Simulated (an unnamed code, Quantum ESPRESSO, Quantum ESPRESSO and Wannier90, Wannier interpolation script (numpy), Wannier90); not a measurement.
# Spin Hall response of TiOs

Aim: the intrinsic spin Hall conductivity of TiOs and its change with filling.

Method: PBE, plane waves, spinors with spin–orbit coupling; Wannier interpolation, in Quantum ESPRESSO and Wannier90.

Report form: the programs' logs are mostly left out.

## Step 1: The starting structure

Symmetry: Pm-3m, No. 221, cubic system. The conventional cell has a = 3.080 Å, b = 3.080 Å, c = 3.080 Å, α = 90.00°, β = 90.00°, γ = 90.00°. Ti has 8 Os at 2.67 Å nearest. Os has 8 Ti at 2.67 Å nearest. Farther neighbours are not listed.

The cell is taken from the Crystallography Open Database. 

## Step 2: SCF on spinors

Without spin–orbit coupling the spin Hall conductivity of a non-magnetic crystal vanishes, so the run uses two-component states. It also sets the energy scale for the windows of the Wannier step.

scf.in

```
&control
  calculation = 'scf', prefix = 'w', outdir = './tmp', pseudo_dir = './pseudo'
/
&system
  ibrav = 0, nat = 2, ntyp = 2
  ecutwfc = 71
  occupations = 'smearing', smearing = 'fd', degauss = 0.003675
  nbnd = 55
  noncolin = .true., lspinorb = .true.
/
&electrons
  conv_thr = 1e-09, mixing_beta = 0.4, mixing_mode = 'plain', electron_maxstep = 100
/
CELL_PARAMETERS angstrom
 3.08000000 0.00000000 0.00000000
 0.00000000 3.08000000 0.00000000
 0.00000000 0.00000000 3.08000000
ATOMIC_SPECIES
 Ti 1.0 Ti.upf
 Os 1.0 Os.upf
ATOMIC_POSITIONS crystal
 Ti 0.50000000 0.50000000 0.50000000
 Os 0.00000000 0.00000000 0.00000000
K_POINTS automatic
 7 7 7 0 0 0
```

On the command line:

```
> OMP_NUM_THREADS=1 mpirun -n 2 pw.x -nk 2 -in scf.in > scf.out
```

It took 24 s on 2 MPI ranks of Arm Neoverse V2, shared host.

Numbers from this step:

```
Fermi energy : 20.56 eV
```

The run, held to time reversal, converged; its Fermi energy lies at 20.56 eV on this program's zero.

## Step 3: States along a path

A path that lies mostly off the mesh serves as the test of the interpolation.

bands.in

```
&control
  calculation = 'bands', prefix = 'w', outdir = './tmp', pseudo_dir = './pseudo', verbosity = 'low'
/
&system
  ibrav = 0, nat = 2, ntyp = 2
  ecutwfc = 71
  occupations = 'smearing', smearing = 'fd', degauss = 0.003675
  nbnd = 55
  noncolin = .true., lspinorb = .true.
/
&electrons
  conv_thr = 1e-09, mixing_beta = 0.4, mixing_mode = 'plain', electron_maxstep = 100, diago_full_acc = .true.
/
CELL_PARAMETERS angstrom
 3.08000000 0.00000000 0.00000000
 0.00000000 3.08000000 0.00000000
 0.00000000 0.00000000 3.08000000
ATOMIC_SPECIES
 Ti 1.0 Ti.upf
 Os 1.0 Os.upf
ATOMIC_POSITIONS crystal
 Ti 0.50000000 0.50000000 0.50000000
 Os 0.00000000 0.00000000 0.00000000
K_POINTS crystal_b
6
 0.00000000 0.00000000 0.00000000 10
 0.00000000 0.50000000 0.00000000 10
 0.50000000 0.50000000 0.00000000 10
 0.00000000 0.00000000 0.00000000 10
 0.50000000 0.50000000 0.50000000 10
 0.00000000 0.50000000 0.00000000 10
```

On the command line:

```
> OMP_NUM_THREADS=1 mpirun -n 2 pw.x -nk 2 -in bands.in > bands.out
```

Wall time 40 s (2 MPI ranks); 80 s of CPU time.

## Step 4: Non-self-consistent run

This interface needs every point of a uniform mesh, without symmetry, and many empty states for the outer window.

nscf.in

```
&control
  calculation = 'nscf', prefix = 'w', outdir = './tmp', pseudo_dir = './pseudo', verbosity = 'low'
/
&system
  ibrav = 0, nat = 2, ntyp = 2
  ecutwfc = 71
  occupations = 'smearing', smearing = 'fd', degauss = 0.003675
  nbnd = 90
  noncolin = .true., lspinorb = .true.
  nosym = .true., noinv = .true.
/
&electrons
  conv_thr = 1e-09, mixing_beta = 0.4, mixing_mode = 'plain', electron_maxstep = 100, diago_full_acc = .true.
/
CELL_PARAMETERS angstrom
 3.08000000 0.00000000 0.00000000
 0.00000000 3.08000000 0.00000000
 0.00000000 0.00000000 3.08000000
ATOMIC_SPECIES
 Ti 1.0 Ti.upf
 Os 1.0 Os.upf
ATOMIC_POSITIONS crystal
 Ti 0.50000000 0.50000000 0.50000000
 Os 0.00000000 0.00000000 0.00000000
K_POINTS crystal
125
 0.0000000000 0.0000000000 0.0000000000 0.00800000
 0.0000000000 0.0000000000 0.2000000000 0.00800000
 0.0000000000 0.0000000000 0.4000000000 0.00800000
 ... (the rest of the uniform mesh)
```

On the command line:

```
> OMP_NUM_THREADS=1 mpirun -n 2 pw.x -nk 2 -in nscf.in > nscf.out
```

Wall time 3.5 min (2 MPI ranks); 7 min of CPU time.

## Step 5: Overlaps, projections and spin matrices

Overlaps between neighbouring points give spreads and the position operator; the spin matrices serve the spin current.

pw2wan.in

```
&inputpp
  outdir = './tmp', prefix = 'w', seedname = 'w'
  write_mmn = .true., write_amn = .true., write_spn = .true., spn_formatted = .true.
/
```

On the command line:

```
> OMP_NUM_THREADS=1 mpirun -n 2 pw2wannier90.x -in pw2wan.in > pw2wannier90.out
```

Wall time 52 s (2 MPI ranks).

## Step 6: Wannier90

The subspace is chosen for smoothness across the zone with the frozen states kept; with no localisation steps the functions are the projections of the trial orbitals on that subspace.

w.win

```
num_wann = 36
num_bands = 74
exclude_bands = 1-16
dis_win_max = 65.19
dis_froz_max = 23.56
dis_num_iter = 100
dis_conv_tol = 1e-7
dis_mix_ratio = 0.8
num_iter = 0
conv_tol = 1e-6
conv_window = 4
num_print_cycles = 50
guiding_centres = true
spinors = true
spn_formatted = true
write_u_matrices = true
begin projections
f=0.500000,0.500000,0.500000:s;p;d
f=0.000000,0.000000,0.000000:s;p;d
end projections
begin unit_cell_cart
ang
 3.08000000 0.00000000 0.00000000
 0.00000000 3.08000000 0.00000000
 0.00000000 0.00000000 3.08000000
end unit_cell_cart
begin atoms_frac
Ti 0.50000000 0.50000000 0.50000000
Os 0.00000000 0.00000000 0.00000000
end atoms_frac
mp_grid = 5 5 5
begin kpoints
 0.0000000000 0.0000000000 0.0000000000
 0.0000000000 0.0000000000 0.2000000000
 0.0000000000 0.0000000000 0.4000000000
 ... (the rest of the uniform mesh)
end kpoints
```

On the command line:

```
> OMP_NUM_THREADS=1 mpirun -n 2 wannier90.x w > wannier90.out
```

Wannier90's subspace iteration was stopped at its cap, which is common practice; the check of the interpolation is the first test of the model.

This step gave:

```yaml
gauge_invariant_spread: 28.77 Å²
diagonal_spread: 5.91e-4 Å²
off_diagonal_spread: 20.72 Å²
total_spread: 49.49 Å²
```

## Step 7: Check of the interpolation

Before any sum the model is held against the path.

w.win

```
(the same file with)
geninterp = true
```

On the command line:

```
> OMP_NUM_THREADS=1 postw90.x w > geninterp.out
```

Wannier model against the run's bands. The electronic bands at the labelled points (eV, zero at the Fermi level; # counts the bands kept):

| point | #9 | #10 | #11 | #12 | #13 | #14 | #15 | #16 |
| --- | --- | --- | --- | --- | --- | --- | --- | --- |
| Γ | -1.56 | -1.56 | -1.08 | -1.08 | 1.81 | 1.81 | 1.81 | 1.81 |
| halfway | -1.51 | -1.51 | -0.82 | -0.82 | 0.62 | 0.62 | 1.60 | 1.60 |
| X | -1.52 | -1.52 | -0.96 | -0.96 | -0.07 | -0.07 | 0.48 | 0.48 |
| halfway | -2.19 | -2.19 | -1.03 | -1.03 | 0.78 | 0.78 | 1.05 | 1.05 |
| M | 0.38 | 0.38 | 1.09 | 1.09 | 1.12 | 1.12 | 1.32 | 1.32 |
| halfway | -2.21 | -2.21 | -1.16 | -1.16 | 0.76 | 0.76 | 1.34 | 1.34 |
| Γ | -1.56 | -1.56 | -1.08 | -1.08 | 1.81 | 1.81 | 1.81 | 1.81 |
| halfway | -2.65 | -2.65 | -2.65 | -2.65 | 1.72 | 1.72 | 1.75 | 1.75 |
| R | -1.39 | -1.39 | -1.39 | -1.39 | 1.30 | 1.30 | 1.30 | 1.30 |
| halfway | -2.70 | -2.70 | -1.10 | -1.10 | 1.27 | 1.27 | 1.42 | 1.42 |
| X | -1.52 | -1.52 | -0.96 | -0.96 | -0.07 | -0.07 | 0.48 | 0.48 |

The same for DFT:

| point | #9 | #10 | #11 | #12 | #13 | #14 | #15 | #16 |
| --- | --- | --- | --- | --- | --- | --- | --- | --- |
| Γ | -1.56 | -1.56 | -1.08 | -1.08 | 1.81 | 1.81 | 1.81 | 1.81 |
| X | -1.52 | -1.52 | -0.96 | -0.96 | -0.07 | -0.07 | 0.48 | 0.48 |
| M | 0.29 | 0.29 | 1.07 | 1.07 | 1.12 | 1.12 | 1.22 | 1.22 |
| Γ | -1.56 | -1.56 | -1.08 | -1.08 | 1.81 | 1.81 | 1.81 | 1.81 |
| R | -1.39 | -1.39 | -1.39 | -1.39 | 1.32 | 1.32 | 1.32 | 1.32 |
| X | -1.52 | -1.52 | -0.96 | -0.96 | -0.07 | -0.07 | 0.48 | 0.48 |

Numbers from this step:

```yaml
miss_along_the_path_near_the_fermi_energy_r_m_s: 0.0226 eV
miss_along_the_path_near_the_fermi_energy_largest: 0.0985 eV
```

## Step 8: Berry-phase sums

The spin Berry curvature peaks sharply where spin–orbit coupling splits states near the Fermi energy, so the sum is repeated on finer meshes, and a temperature smooths the occupation step.

A script takes Wannier90's subspace and gauge as they are, with no iterations of its own, and reads the exact spin matrices. Pairs of states closer than 0.02 eV are damped in the spin and orbital sums (the key broadening serves the optics alone). Meshes are rounded to multiples of the Wannier mesh, and the results are averaged over the point group, which imposes its zeros and equalities. The key l_leaves_out drops the listed p shells from the orbital operator. 

berry.in

```
seed = w
model = wannier90
reduce_mesh = true
fermi_energy = 20.55909
temperature = 300
threads = 2
electrons = 12
meshes = 25 25 25  55 55 55  80 80 80
outer_window = 11.77 65.19
frozen_window = 11.77 23.56
l_leaves_out = 2 5  # p shells of the metals
broadening = 0.05
```

On the command line:

```
> python berry.py berry.in
```

Wall time 62 s (2 threads); peak memory 0.59 GiB; 2 min of CPU time.

Counting electrons on the dense mesh moves the Fermi energy by -28 meV from the typed one; the mesh and smearing of the self-consistent run and the miss of the model all enter. All sums of the script use the moved value.

The model follows the run's bands within 1.5 eV of the Fermi energy to 23 meV r.m.s. and 98 meV at worst, inside the 50 and 400 meV that were set as limits.

On the meshes from coarse to fine the spin Hall component z:xy at 300 K reads -34, -34 and -35 (hbar/e) S/cm. The last step changes it by under 1 %, so at the Fermi energy the sum has settled for this model.

T = 300 K, mesh [80, 80, 80]. Table of spin Hall conductivity, z:xy = x:yz = y:zx by shift of the Fermi energy, zero at the neutral filling:

| shift of the Fermi energy (eV) | spin Hall conductivity, z:xy = x:yz = y:zx ((hbar/e) S/cm) |
| --- | --- |
| -1.50 | 749 |
| -1.35 | 265 |
| -1.20 | 74.7 |
| -1.05 | -9.2 |
| -0.95 | -12.4 |
| -0.80 | 3.3 |
| -0.65 | 42.4 |
| -0.50 | 95.7 |
| -0.35 | 61.3 |
| -0.20 | -4.3 |
| -0.05 | -29.5 |
| 0.00 | -34.7 |
| 0.05 | -38.9 |
| 0.20 | -44.8 |
| 0.35 | -36.2 |
| 0.50 | 1 |
| 0.65 | -1.3 |
| 0.80 | 119 |
| 0.95 | 254 |
| 1.05 | 293 |
| 1.20 | 364 |
| 1.35 | 207 |
| 1.50 | 192 |

The orbital current is built from atom-centred L of d and f shells and p of p-block atoms; its size, and at times its sign, hang on that choice and on the model.

T = 300 K, mesh [80, 80, 80]. Orbital Hall conductivity, z:xy = x:yz = y:zx against shift of the Fermi energy, zero at the neutral filling:

shift of the Fermi energy (eV), orbital Hall conductivity, z:xy = x:yz = y:zx ((hbar/e) S/cm) and a bar from the least value:
```
    -1.50       2598 
    -1.40       2635 #
    -1.35       2659 #
    -1.25       2734 ###
    -1.20       2782 ####
    -1.10       2883 #######
    -1.00       2973 #########
    -0.95       3006 ##########
    -0.85       3055 ###########
    -0.75       3081 ###########
    -0.70       3097 ############
    -0.60       3166 #############
    -0.55       3195 ##############
    -0.45       3214 ##############
    -0.35       3227 ###############
    -0.30       3243 ###############
    -0.20       3282 ################
    -0.10       3324 #################
    -0.05       3346 ##################
     0.00       3371 ##################
     0.05       3396 ###################
     0.10       3421 ###################
     0.20       3469 ####################
     0.30       3514 ######################
     0.35       3534 ######################
     0.45       3571 #######################
     0.55       3612 ########################
     0.60       3647 #########################
     0.70       3764 ###########################
     0.75       3824 #############################
     0.85       3875 ##############################
     0.95       3844 #############################
     1.00       3826 #############################
     1.10       3819 #############################
     1.20       3720 ##########################
     1.25       3777 ############################
     1.35       3787 ############################
     1.40       3776 ############################
     1.50       3818 #############################
```

Lorentzian half width 0.05 eV; sound only where both levels lie in the frozen window. Interband conductivity, Re xx = Re yy = Re zz against photon energy:

photon energy (eV), interband conductivity, Re xx = Re yy = Re zz (S/cm) and a bar:
```
    0.000        259 
    0.200        277 
    0.400        363 
    0.600       1008 ##
    0.800       2568 #####
    1.000       2252 ####
    1.200       2424 #####
    1.400       3926 ########
    1.600       5863 ############
    1.800       9323 ###################
    2.000      14163 ##############################
    2.200      12930 ###########################
    2.400      12711 ###########################
    2.600      12679 ###########################
    2.800      12567 ##########################
    3.000      13197 ############################
    3.200      12725 ###########################
    3.400      11965 #########################
    3.600      11901 #########################
    3.800      12311 ##########################
    4.000      13852 #############################
    4.200      14260 ##############################
    4.400      12315 ##########################
    4.600      10205 #####################
    4.800       9683 ####################
    5.000       9489 ####################
    5.200       9914 #####################
    5.400       9726 ####################
    5.600       7473 ###############
    5.800       6923 ##############
    6.000       6347 #############
```

## Step 9: Spin Hall conductivity by postw90

postw90 gives one component by its own formula, as a check of size and sign.

w.win

```
(the same file with)
berry = true
berry_task = shc
shc_method = qiao
berry_kmesh = 15 15 15
shc_alpha = 1
shc_beta = 2
shc_gamma = 3
kubo_adpt_smr = false
kubo_smr_fixed_en_width = 0.05
fermi_energy_min = 19.5591
fermi_energy_max = 21.5591
fermi_energy_step = 0.1
```

On the command line:

```
> OMP_NUM_THREADS=1 mpirun -n 2 postw90.x w > shc.out
```

T = 0 K, mesh [15, 15, 15]. Spin Hall conductivity, z:xy against shift of the Fermi energy, zero at the Fermi energy typed for the model:

| shift of the Fermi energy (eV) | spin Hall conductivity, z:xy ((hbar/e) S/cm) |
| --- | --- |
| -1.000 | -25.1 |
| -0.900 | -15.6 |
| -0.800 | -30.5 |
| -0.700 | 13.8 |
| -0.600 | 105 |
| -0.500 | 194 |
| -0.400 | 50 |
| -0.300 | -29.7 |
| -0.200 | -29.9 |
| -0.100 | -13.6 |
| 0.000 | -45.8 |
| 0.100 | -75.7 |
| 0.200 | -74.5 |
| 0.300 | -42.3 |
| 0.400 | -42.3 |
| 0.500 | -17.2 |
| 0.600 | 127 |
| 0.700 | 156 |
| 0.800 | 138 |
| 0.900 | 113 |
| 1.000 | 101 |

The scan is centred on the Fermi energy typed for the model. At zero temperature and on this coarse mesh it is a rough check: at zero shift it gives -45.8, and the dense sum at 300 K gave -34.7 for this component, at a Fermi energy moved by -28 meV. The two also damp close pairs of states differently (0.05 and 0.02 eV), which matters where spin–orbit splittings are that small.

## Step 10: A check by hand

The volume an atom is 14.61 Å³, and its cube root, d = 2.44 Å, serves as a length scale. One conductance quantum over that length gives (e²/h)/d = 3.874×10⁻⁵ S / 2.44×10⁻⁸ cm = 1588 S/cm. The computed -35 (ħ/e) × S/cm is -0.02 of that. For a sample with a resistivity of 50 μΩ cm (σ = 2×10⁴ S/cm, a value assumed for the example) the spin Hall angle, θ = (2e/ħ) σ_s/σ, would be 2 × -35/20000 = -0.35 %; authors who leave out the factor 2 quote half of that.

## Step 11: Results

| Property | Result |
| --- | --- |
| spin Hall conductivity z:xy (spin:current,field) at 300 K | -35 (hbar/e) S/cm |
| orbital Hall conductivity z:xy at 300 K, atom-centred L of d and f shells and p of p-block atoms | 3371 (hbar/e) S/cm |
| Wannier functions | 36, miss along the path 23 meV r.m.s. near the Fermi energy |

In words: The spin Hall conductivity z:xy is -35 (hbar/e) S/cm, a small value. Only the intrinsic part is computed; wherever there are carriers, scattering adds side-jump and skew parts of either sign.

[Logs and program files are shortened in this print: banners, set-up blocks, solver, clock and traceback lines can be left out without a mark of their own.]

[Logs are printed without paths, hosts, clocks, repeated set-up lines and the standing remarks that a program may print on its own settings, such as how far it seeks lower states.]

[Hosts, paths, dates, database ids (printed as entryN), source tags and the programs' standing remarks are cut or masked in the printed files.]

[Where a cell is said to come from a database of computed structures, the database is the Materials Project.]

[Lattice constants of own cells that a recipe calls measured were typed without a cited source.]

[This study's Quantum ESPRESSO runs used version 7.5.]
